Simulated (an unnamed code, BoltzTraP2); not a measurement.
**LiF (Griceite): gap and masses at several levels of theory**

Wanted: gap, extrema and masses of LiF (Griceite) under several levels of theory at one cell.

Calculated with the unnamed code; DFT LDA, scalar-relativistic, plane waves, PAW, in the first sound run; inputs show where later runs differ.

## Step 1: The structure

The structure is cubic, space group Fm-3m (No. 225). The conventional cell has a = 4.028 Å, b = 4.028 Å, c = 4.028 Å, α = 90.00°, β = 90.00°, γ = 90.00°. Nearest to Li lie 6 F at 2.01 Å. F has 6 Li at 2.01 Å nearest. Farther neighbours and most contacts between anions are not listed.

## Step 2: The cell as tabulated

The cell keeps its given size, so that the results do not carry the functional's error in volume. Symmetry or small forces leave the ions in place.

input.yaml reads:

```yaml
crystal:
  lattice:
    - [0.0, 2.014, 2.014]
    - [2.014, 0.0, 2.014]
    - [2.014, 2.014, 0.0]
  atoms:
    - { symbol: Li, position: [0.0, 0.0, 0.0] }
    - { symbol: F, position: [0.5, 0.5, 0.5] }
kpoints:
  mp_grid: { grid: [10, 10, 10] }
hamiltonian:
  xc: lda
scf:
  occupations: { method: gaussian, width: 0.02 }
output:
  forces: true
  stress: true
  eigenvalues: true
  populations: true
```

Run with:

```
$ dft run input.yaml --threads 4 --pin off --max-ram 9216MiB --backend cpu --events-out ev --progress --plain --runs-dir out
```

Numbers of over 12 decimals in the logs are rounded to 6 here.

Log:

```text
Engine: dft, aarch64-unknown-linux-gnu
Pseudopotentials: kind: paw
Pseudopotential: Li, paw, valence charge 3, recommended cutoff 420 eV (normal), Li.paw
Pseudopotential: F, paw, valence charge 7, recommended cutoff 420 eV (normal), F.paw
Functional definition: SPW92
  exchange = slater_x
  correlation = pw_c
Crystal: 2 atoms, lattice volume = 16.338 Å³
Basis set: ecut = 420 eV, 331 PW (Γ)
[...]
k-point 2: bands = ["-39.0955", "-18.8534", "-0.4178", "0.4983", "0.4983", "10.3382", "18.9743", "21.3346", "21.3346"]
  k-point 46: bands = ["-39.0317", "-18.2971", "-1.8759", "-1.2396", "-0.2488", "15.1154", "15.4256", "17.6184", "19.5756"]
--- Löwdin populations: 2 sites ---
  site symbol       q [e]
     0     Li      2.2285
     1      F      7.7075
  spilling = 0.006402 (of n_electrons = 10.000000)
[key lines of the parts left out:]
SCF converged after 6 iterations
Free energy (F): -998.666306 eV
Fermi energy:    5.002493 eV
P = ⅓ Tr σ = -6.4590 GPa (-64.590 kbar)
```

The job ended after 0.29 s (4 threads of Arm Neoverse V2, shared host; peak memory 0.25 GiB).

Numbers from this step:

* free energy: -998.6663 eV
* pressure: -6.459 GPa
* energy per atom: -499.3332 eV
* volume per atom: 8.169 Å³
* VBM k: 0, 0, 0
* CBM k: 0, 0, 0
* gap on the ground-state mesh: 8.843 eV
* direct gap on the ground-state mesh: 8.843 eV

At this level the gap is 8.84 eV on the k-mesh of the self-consistent run, which can miss the band edges.

## Step 3: Curvature at the band edges

Central differences along 13 directions give the curvature at each extremum. Two step lengths are used, which the caption names.

input.yaml, the sections that differ from step 2:

```yaml
scf:
  occupations: { method: gaussian, width: 0.01 }
  n_extra_bands: 8
output:
  eigenvalues: true
  eigenstates:
    kpoints:
      - [0.0, 0.0, 0.0]
      - [0.0, 0.002564304, 0.002564304]
      - [0.002564304, 0.0, 0.002564304]
      - [0.002564304, 0.002564304, 0.0]
      - [0.001813237, 0.001813237, 0.003626474]
      - [-0.001813237, 0.001813237, 0.0]
      - [0.001813237, 0.003626474, 0.001813237]
      - [-0.001813237, 0.0, 0.001813237]
      [... 98 more points cut here ...]
checkpoint:
  read: start.run
  write: ck
  compress: false
  write_wavefunctions: false
  write_every: 100000
# crystal, kpoints, hamiltonian: as in step 2
```

Log:

```text
[...]
Crystal: 2 atoms, lattice volume = 16.338 Å³
Basis set: ecut = 420 eV, 331 PW (Γ)
Bands: 13, of which v1, the nominal top of the filled ones, is band 5 counted from 1 (4 counted from 0)
Symmetry: 48 space group operations
[...]
k-points: 47 of 1000
[...]
--- Band table (eV; the first three rows and the last of 47) ---
  k-point 0: bands = [... 1 lower, -18.9991, 0.5808, 0.5808, 0.5808, 9.4241, 24.0334, 24.0334, 24.0334, ... 4 higher]
  k-point 1: bands = [... 1 lower, -18.9596, 0.2867, 0.5576, 0.5576, 9.7103, 21.4244, 22.8203, 22.8203, ... 4 higher]
  k-point 2: bands = [... 1 lower, -18.8534, -0.4179, 0.4983, 0.4983, 10.3382, 18.9743, 21.3346, 21.3346, ... 4 higher]
  k-point 46: bands = [... 1 lower, -18.2971, -1.8759, -1.2396, -0.2488, 15.1154, 15.4256, 17.6184, 19.5756, ... 4 higher]
[key lines of the parts left out:]
SCF converged after 3 iterations
Free energy (F): -998.666306 eV
Fermi energy:    5.002467 eV
```

Wall time 0.42 s (4 threads); peak memory 0.24 GiB.

This step gave:

```yaml
gap: 8.841 eV
least_direct_gap_at_the_extrema: 8.843 eV
```

Principal masses from central differences at 0.008 and 0.03 1/Å; none where several bands meet, where no mass tensor could be fitted or where the gap at the point is too small for a parabola. Band extrema:

| band | point | k1 | k2 | k3 | valleys in the zone | degeneracy | E - E_VBM (eV) | direct gap there (eV) | m1 (m_e) | m2 (m_e) | m3 (m_e) | DOS mass of one valley (m_e) | conductivity mass (m_e) | non-parabolicity (1/eV) |
| --- | --- | --- | --- | --- | --- | --- | --- | --- | --- | --- | --- | --- | --- | --- |
| conduction | Γ | 0 | 0 | 0 | 1 | 1 | 8.841 | 8.843 | 0.9 | 0.9 | 0.9 | 0.9 | 0.9 | - |
| valence | Γ-K 0.19 | 0 | 0.0705 | -0.0705 | 12 | 1 | 0 | 9.221 | - | - | - | - | - | - |

The refined gap is 8.841 eV, within a few meV of the value on the ground-state mesh.

## Step 4: Self-consistent run, PBE

This step: DFT PBE, scalar-relativistic, plane waves, PAW (unnamed code).

input.yaml, the sections that differ from step 3:

```yaml
hamiltonian:
  xc: pbe
scf:
  occupations: { method: gaussian, width: 0.01 }
output:
  forces: true
  stress: true
  eigenvalues: true
  populations: true
# crystal, kpoints: as in step 3
# checkpoint: removed
```

Log:

```text
[...]
Crystal: 2 atoms, lattice volume = 16.338 Å³
Basis set: ecut = 420 eV, 331 PW (Γ), exchange–correlation on 40×40×40 points (8 copies of the dense FFT grid, shifted against one another)
Bands: 9, of which v1, the nominal top of the filled ones, is band 5 counted from 1 (4 counted from 0)
Symmetry: 48 space group operations
[...]
k-points: 47 of 1000
[...]
--- Stress (GPa, compression-positive) ---
        2.120493       0.000000      -0.000000
        0.000000       2.120493      -0.000000
        0.000000       0.000000       2.120493
  P = ⅓ Tr σ = 2.1205 GPa (21.205 kbar)
--- Band table (eV; the first three rows and the last of 47) ---
[...]
--- Löwdin populations: 2 sites ---
  site symbol       q [e]
     0     Li      2.2178
     1      F      7.7256
  spilling = 0.005656 (of n_electrons = 10.000000)
[key lines of the parts left out:]
SCF converged after 7 iterations
Free energy (F): -1016.167588 eV
Fermi energy:    5.542485 eV
```

Elapsed: 0.32 s, on 4 threads; peak memory 0.25 GiB.

This step gave:

* free energy: -1016.1676 eV
* pressure: 2.120 GPa
* energy per atom: -508.0838 eV
* gap on the ground-state mesh: 9.089 eV
* direct gap on the ground-state mesh: 9.089 eV

Against step 2 (now PBE and smearing width 0.01 eV), the gap on the ground-state mesh goes from 8.84 to 9.09 eV.

## Step 5: Curvature at the band edges, PBE

The geometry of step 3 again, with the functional changed.

input.yaml, the sections that differ from step 4:

```yaml
scf:
  occupations: { method: gaussian, width: 0.01 }
  n_extra_bands: 8
output:
  eigenvalues: true
  eigenstates:
    kpoints:
      - [0.0, 0.0, 0.0]
      - [0.0, 0.002564304, 0.002564304]
      - [0.002564304, 0.0, 0.002564304]
      - [0.002564304, 0.002564304, 0.0]
      - [0.001813237, 0.001813237, 0.003626474]
      - [-0.001813237, 0.001813237, 0.0]
      - [0.001813237, 0.003626474, 0.001813237]
      - [-0.001813237, 0.0, 0.001813237]
      [... 98 more points cut here ...]
checkpoint:
  read: start.run
  write: ck
  compress: false
  write_wavefunctions: false
  write_every: 100000
# crystal, kpoints, hamiltonian: as in step 4
```

Total energies of two functionals don't compare.

Log:

```text
Warning: checkpoint.read: basis.xc_grid differs: saved 2, current 1 (points along each axis for each point of the dense box; where the key is left out runs that use forces, runs that use the stress, dielectric runs by a finite field, finite-displacement phonons, runs of phonons.displacement_patterns under a GGA or a meta-GGA, phonons by method: dfpt, dielectric runs by the response, runs on support functions, runs on [...]
[...]
--- Band table (eV; the first three rows and the last of 47) ---
  k-point 0: bands = [... 1 lower, -18.9696, 0.9979, 0.9979, 0.9979, 10.0868, 24.9530, 24.9530, 24.9530, ... 4 higher]
  k-point 1: bands = [... 1 lower, -18.9310, 0.7104, 0.9751, 0.9751, 10.3800, 22.2914, 23.7119, 23.7119, ... 4 higher]
  k-point 2: bands = [... 1 lower, -18.8275, 0.0212, 0.9169, 0.9169, 11.0345, 19.8263, 22.2240, 22.2240, ... 4 higher]
  k-point 46: bands = [... 1 lower, -18.2981, -1.3723, -0.7583, 0.1841, 15.9411, 16.2642, 18.4471, 20.3408, ... 4 higher]
[key lines of the parts left out:]
SCF converged after 3 iterations
Free energy (F): -1016.167579 eV
Fermi energy:    5.542316 eV
```

Wall time 0.42 s (4 threads); peak memory 0.24 GiB.

This step gave:

```
gap                             : 9.088 eV
least direct gap at the extrema : 9.089 eV
```

Principal masses from central differences at 0.008 and 0.03 1/Å; none where several bands meet, where no mass tensor could be fitted or where the gap at the point is too small for a parabola. Band extrema:

| band | point | k1 | k2 | k3 | valleys in the zone | degeneracy | E - E_VBM (eV) | direct gap there (eV) | m1 (m_e) | m2 (m_e) | m3 (m_e) | DOS mass of one valley (m_e) | conductivity mass (m_e) | non-parabolicity (1/eV) |
| --- | --- | --- | --- | --- | --- | --- | --- | --- | --- | --- | --- | --- | --- | --- |
| conduction | Γ | 0 | 0 | 0 | 1 | 1 | 9.088 | 9.089 | 0.881 | 0.881 | 0.881 | 0.881 | 0.881 | - |
| valence | Γ-K 0.13 | 0 | 0.0505 | -0.0505 | 12 | 1 | 0 | 9.294 | - | - | - | - | - | - |

The gap goes from 8.84 eV at the first level to 9.09 eV.

## Step 6: Ground state, PBEsol

The same cell under PBEsol, so that only the level of theory changes.

This step: DFT PBEsol, scalar-relativistic, plane waves, PAW (unnamed code).

input.yaml, the sections that differ from step 5:

```yaml
hamiltonian:
  xc: pbesol
scf:
  occupations: { method: gaussian, width: 0.01 }
output:
  forces: true
  stress: true
  eigenvalues: true
  populations: true
# crystal, kpoints: as in step 5
# checkpoint: removed
```

Log:

```text
[...]
Crystal: 2 atoms, lattice volume = 16.338 Å³
Basis set: ecut = 420 eV, 331 PW (Γ), exchange–correlation on 40×40×40 points (8 copies of the dense FFT grid, shifted against one another)
Bands: 9, of which v1, the nominal top of the filled ones, is band 5 counted from 1 (4 counted from 0)
Symmetry: 48 space group operations
[...]
k-points: 47 of 1000
[...]
--- Stress (GPa, compression-positive) ---
       -1.058357      -0.000000       0.000000
       -0.000000      -1.058357      -0.000000
        0.000000      -0.000000      -1.058357
  P = ⅓ Tr σ = -1.0584 GPa (-10.584 kbar)
--- Band table (eV; the first three rows and the last of 47) ---
[...]
--- Löwdin populations: 2 sites ---
  site symbol       q [e]
     0     Li      2.2234
     1      F      7.7164
  spilling = 0.006013 (of n_electrons = 10.000000)
[key lines of the parts left out:]
SCF converged after 6 iterations
Free energy (F): -1006.555860 eV
Fermi energy:    5.361350 eV
```

It took 0.31 s on 4 threads; peak memory 0.25 GiB; 0.76 s of CPU time.

This step gave:

```
free energy                         : -1006.5559 eV
pressure                            : -1.058 GPa
energy per atom                     : -503.2779 eV
gap on the ground-state mesh        : 8.917 eV
direct gap on the ground-state mesh : 8.917 eV
```

Against step 4 (now PBEsol), the gap on the ground-state mesh goes from 9.09 to 8.92 eV.

## Step 7: Effective masses, PBEsol

Against step 5, at the same geometry, the functional changes.

input.yaml, the sections that differ from step 6:

```yaml
scf:
  occupations: { method: gaussian, width: 0.01 }
  n_extra_bands: 8
output:
  eigenvalues: true
  eigenstates:
    kpoints:
      - [0.0, 0.0, 0.0]
      - [0.0, 0.002564304, 0.002564304]
      - [0.002564304, 0.0, 0.002564304]
      - [0.002564304, 0.002564304, 0.0]
      - [0.001813237, 0.001813237, 0.003626474]
      - [-0.001813237, 0.001813237, 0.0]
      - [0.001813237, 0.003626474, 0.001813237]
      - [-0.001813237, 0.0, 0.001813237]
      [... 98 more points cut here ...]
checkpoint:
  read: start.run
  write: ck
  compress: false
  write_wavefunctions: false
  write_every: 100000
# crystal, kpoints, hamiltonian: as in step 6
```

Log:

```text
[...]
Crystal: 2 atoms, lattice volume = 16.338 Å³
Basis set: ecut = 420 eV, 331 PW (Γ)
Bands: 13, of which v1, the nominal top of the filled ones, is band 5 counted from 1 (4 counted from 0)
Symmetry: 48 space group operations
[...]
k-points: 47 of 1000
[...]
--- Band table (eV; the first three rows and the last of 47) ---
  k-point 0: bands = [... 1 lower, -18.9554, 0.9027, 0.9027, 0.9027, 9.8196, 24.7733, 24.7733, 24.7733, ... 4 higher]
  k-point 1: bands = [... 1 lower, -18.9164, 0.6097, 0.8796, 0.8796, 10.1143, 21.9920, 23.4831, 23.4831, ... 4 higher]
  k-point 2: bands = [... 1 lower, -18.8118, -0.0913, 0.8205, 0.8205, 10.7673, 19.5126, 21.9946, 21.9946, ... 4 higher]
  k-point 46: bands = [... 1 lower, -18.2709, -1.5155, -0.8884, 0.0779, 15.6482, 15.9507, 18.2154, 20.1140, ... 4 higher]
[key lines of the parts left out:]
SCF converged after 3 iterations
Free energy (F): -1006.555896 eV
Fermi energy:    5.361193 eV
```

Elapsed: 0.43 s, on 4 threads; peak memory 0.24 GiB; 1.1 s of CPU time.

This step gave:

```yaml
gap: 8.916 eV
least_direct_gap_at_the_extrema: 8.917 eV
```

Principal masses from central differences at 0.008 and 0.03 1/Å; none where several bands meet, where no mass tensor could be fitted or where the gap at the point is too small for a parabola. Band extrema:

| band | point | k1 | k2 | k3 | valleys in the zone | degeneracy | E - E_VBM (eV) | direct gap there (eV) | m1 (m_e) | m2 (m_e) | m3 (m_e) | DOS mass of one valley (m_e) | conductivity mass (m_e) | non-parabolicity (1/eV) |
| --- | --- | --- | --- | --- | --- | --- | --- | --- | --- | --- | --- | --- | --- | --- |
| conduction | Γ | 0 | 0 | 0 | 1 | 1 | 8.916 | 8.917 | 0.876 | 0.876 | 0.876 | 0.876 | 0.876 | - |
| valence | Γ-K 0.14 | 0 | 0.0508 | -0.0508 | 12 | 1 | 0 | 9.125 | - | - | - | - | - | - |

The gap goes from 8.84 eV at the first level to 8.92 eV.

[end of part 1 of 2]

[Launcher and loader lines and one remark on files are left out of these logs.]

[Logs are printed without paths, hosts, clocks, repeated set-up lines and the standing remarks that a program may print on its own settings, such as how far it seeks lower states.]

[Hosts, paths, dates, database ids (printed as entryN), source tags and the programs' standing remarks are cut or masked in the printed files.]
